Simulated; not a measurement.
# The gap of Sr2Ta2O7 (Cmcm): a ladder of methods and an error budget, part 2 of 2

Aim: a best estimate of the quasiparticle gap of Sr2Ta2O7 (Cmcm), with each correction and its cost laid out.

Density functionals, hybrids, G0W0, plane waves, PAW. Known limits of the many-body steps: not at the basis limit; no spin-orbit coupling; coarse k mesh.

So far. Step 10 (G0W0@LDA, 2×2×2 mesh, 429 empty bands, screening to 72 …): Against the run with 4×4×2 mesh, 429 empty bands, screening to 72 eV, the gap moves by −0.02 eV. A band edge is found at another k point on this mesh. Step 11 (G0W0@HSE06, 4×4×2 mesh, 429 empty bands, screening to …): Against the run with 4×4×2 mesh, 429 empty bands, screening to 72 eV on LDA, the gap moves by +0.49 eV, while the start moved by +1.53 eV.

In doubt: masses and optical values from hybrid runs of this build are listed as unsure (steps 11, 14), which bears on the screening that GW takes from such a start.

## (12) G0W0@LDA, 4×4×2 mesh, 429 empty bands, screening to 72 eV, plasmon pole

A plasmon pole stands in for the full frequency dependence of the screening; this run shows what that costs in accuracy.

This step: G0W0 on LDA, plane waves, PAW.

The input, input.yaml:

```yaml
crystal:
  lattice:
    - [1.98040119, -13.6865885, 0.0]
    - [1.98040119, 13.6865885, 0.0]
    - [0.0, 0.0, 5.7114251]
  atoms:
    - { symbol: Sr, position: [0.28630084, 0.71369916, 0.75] }
    - { symbol: Sr, position: [0.71369916, 0.28630084, 0.25] }
    - { symbol: Sr, position: [0.44684556, 0.55315444, 0.25] }
    - { symbol: Sr, position: [0.55315444, 0.44684556, 0.75] }
    - { symbol: Ta, position: [0.84052799, 0.15947201, 0.25] }
    - { symbol: Ta, position: [0.15947201, 0.84052799, 0.75] }
    - { symbol: Ta, position: [0.94508996, 0.05491004, 0.75] }
    - { symbol: Ta, position: [0.05491004, 0.94508996, 0.25] }
    - { symbol: O, position: [0.0, 0.0, 0.0] }
    - { symbol: O, position: [0.0, 0.0, 0.5] }
    - { symbol: O, position: [0.54672489, 0.45327511, 0.25] }
    - { symbol: O, position: [0.45327511, 0.54672489, 0.75] }
    - { symbol: O, position: [0.90089705, 0.09910295, 0.0081092] }
    - { symbol: O, position: [0.09910295, 0.90089705, 0.9918908] }
    - { symbol: O, position: [0.09910295, 0.90089705, 0.5081092] }
    - { symbol: O, position: [0.90089705, 0.09910295, 0.4918908] }
    - { symbol: O, position: [0.79384552, 0.20615448, 0.48829209] }
    - { symbol: O, position: [0.20615448, 0.79384552, 0.51170791] }
    - { symbol: O, position: [0.20615448, 0.79384552, 0.98829209] }
    - { symbol: O, position: [0.79384552, 0.20615448, 0.01170791] }
    - { symbol: O, position: [0.35098329, 0.64901671, 0.25] }
    - { symbol: O, position: [0.64901671, 0.35098329, 0.75] }
kpoints:
  mp_grid: { grid: [4, 4, 2] }
hamiltonian:
  xc: lda
scf:
  occupations: { method: fixed }
gw:
  n_empty_bands: 429
  ecut_chi: 72
  qp_bands: [v4, c4]
  qp_kpoints: band_edges
  screening: { model: godby_needs }
```

Launch:

```sh
$ dft run input.yaml --threads 24 --pin off --max-ram 82944MiB --backend cuda --events-out ev --progress --plain --runs-dir out --devices 1 --max-vram 78GiB
```

Wall time 36 s (1 × NVIDIA GB200 (shared by 2 runs) with 24 threads of Arm Neoverse V2, shared host); peak memory 3.6 GiB.

This step gave:

- bands summed: 517
- plasmon-pole fit frequency: 28.00 eV
- RPA ε∞ on this mesh (eigenvalues): 4.158, 4.501, 4.749
- plane waves in the screening matrix: 427
- G0W0 gap on the mesh: 4.619 eV
- k of the valence top: 0, 0, 0
- k of the conduction bottom: 0, 0, 0
- starting gap on the mesh: 2.893 eV
- least direct G0W0 gap on the computed points: 4.619 eV

Against the run with 4×4×2 mesh, 429 empty bands, screening to 72 eV, the gap moves by +0.03 eV.

## (13) G0W0@LDA, 4×4×2 mesh, 429 empty bands, screening to 72 eV, hard PAW files

Other atomic data (hard PAW) test the pseudisation: the cutoff goes from 420 to 930 eV and the valence electrons from 176 to 232, which opens shells that were frozen.

Changes to input.yaml since step 12:

```diff
@@ -32,2 +32,3 @@
   xc: lda
+  pseudopotentials: { kind: paw, source: dft }
 scf:
@@ -39,2 +40,2 @@
   qp_kpoints: band_edges
-  screening: { model: godby_needs }
+  screening: { model: contour_deformation }
```

Run time: 80 s. Hardware: 1 × NVIDIA GB200 (shared by 2 runs) with 24 threads; peak memory 6.4 GiB.

This step gave:

- bands summed: 545
- RPA ε∞ on this mesh (eigenvalues): 4.172, 4.520, 4.766
- plane waves in the screening matrix: 427
- G0W0 gap on the mesh: 4.620 eV
- k of the valence top: 0, 0, 0
- k of the conduction bottom: 0, 0, 0
- starting gap on the mesh: 2.899 eV
- least direct G0W0 gap on the computed points: 4.620 eV

Against the run with 4×4×2 mesh, 429 empty bands, screening to 72 eV, the gap moves by +0.03 eV.

## (14) G0W0@PBE0, 4×4×2 mesh, 429 empty bands, screening to 72 eV

This step: G0W0 on PBE0, plane waves, PAW.

Changes to input.yaml since step 13:

```diff
@@ -31,4 +31,3 @@
 hamiltonian:
-  xc: lda
-  pseudopotentials: { kind: paw, source: dft }
+  xc: pbe0
 scf:
```

Elapsed: 78 s, on 1 × NVIDIA GB200 (shared by 2 runs) with 24 threads; peak memory 4.4 GiB; 4.9 min of CPU time.

This step gave:

| Quantity | Value |
| --- | --- |
| bands summed | 517 |
| RPA ε∞ on this mesh (eigenvalues) | 3.160, 3.321, 3.420 |
| plane waves in the screening matrix | 427 |
| G0W0 gap on the mesh | 5.296 eV |
| k of the valence top | 0, 0, 0 |
| k of the conduction bottom | 0, 0, 0 |
| starting gap on the mesh | 5.186 eV |
| least direct G0W0 gap on the computed points | 5.296 eV |

Against the run with 4×4×2 mesh, 429 empty bands, screening to 72 eV on HSE06, the gap moves by +0.22 eV, while the start moved by +0.76 eV.

## (15) The ladder

Times are wall times on 1 × NVIDIA GB200 (shared by 2 runs) with 24 threads of Arm Neoverse V2, shared host, good to a factor of about two. G0W0 rows are gaps on the mesh, lowered by the amount that the mesh misses the start's edges, a rough step that assumes the same correction there.

```csv
level,gap (eV),least direct gap (eV),time
LDA,2.90,2.90,3.6 s
LDA+SOC,2.86,2.86,5.7 s
HSE06,4.43,4.43,33 s
PBE0,5.18,5.18,32 s
G0W0@LDA (151 empty bands),4.93,-,13 s
G0W0@LDA (429 empty bands),4.59,-,29 s
G0W0@LDA (924 empty bands),4.58,-,65 s
"G0W0@LDA (429 empty bands, 2×2×2)",4.57,-,6.3 s
G0W0@HSE06 (429 empty bands),5.08,-,82 s
"G0W0@LDA (429 empty bands, plasmon pole)",4.62,-,36 s
"G0W0@LDA (429 empty bands, hard PAW)",4.62,-,80 s
G0W0@PBE0 (429 empty bands),5.30,-,78 s
```

## (16) Adding up the best estimate

```csv
term,eV,running total (eV)
"G0W0 on the mesh, top rung",4.584,4.584
"to the limit, by a line in one over the bands through the two top rungs",−0.008,4.576
"spin-orbit change, from LDA",−0.036,4.540
```

Changes that are not added in, each against a run with equal bands and cutoff:

```csv
change,eV
start HSE06,+0.49
plasmon pole in place of full frequency,+0.03
hard PAW files,+0.03
start PBE0,+0.70
```

## (17) Results

```json
{"LDA gap": "2.90 eV, direct", "HSE06": "4.43 eV", "PBE0": "5.18 eV", "G0W0, top rung on the mesh": "4.58 eV", "best estimate, G0W0@LDA with spin-orbit change": "4.54 eV", "GW settings of the top rung": "4×4×2 mesh, 924 empty bands, screening to 120 eV", "known limits": "one-shot GW, static lattice; coarse k mesh"}
```

In words: The best estimate for G0W0@LDA is 4.54 eV, direct on the mesh, against 2.86 eV at the start (both with spin-orbit coupling). The pair of rungs below gives a limit −0.27 eV away. Of the changes left open the largest, +0.70 eV, comes from starting at PBE0. Among the functionals HSE06 comes nearest: −0.15 eV from the estimate without its spin-orbit term (4.58 eV). That ranking leans on the start chosen for G0W0. The RPA ε∞ on the GW mesh averages 4.4 against 4.5 from perturbation theory, which takes a denser mesh of its own and holds the xc response as well. All runs took 8.3 min, 79 % of it in G0W0. The 4×4×2 mesh is coarse for this cell (its supercell is 11 Å along the shortest edge). The RPA ε∞ on it, from the LDA start, is 4.12, 4.46 and 4.70; such meshes misread the long-range screening, most where the gap is narrow.

[Paths, hosts, dates, memory and timing lines, banners, echoed tables and standing remarks are left out of the program output.]

[Logs are printed without paths, hosts, clocks, repeated set-up lines and the standing remarks that a program may print on its own settings, such as how far it seeks lower states.]

[Runs of the session that timed out or met a known fault of the program may be left out.]

[Cells called generated may have been cut or substituted from an entry of the Crystallography Open Database or the Materials Project.]

[Hosts, paths, dates, database ids (printed as entryN), source tags and the programs' standing remarks are cut or masked in the printed files.]
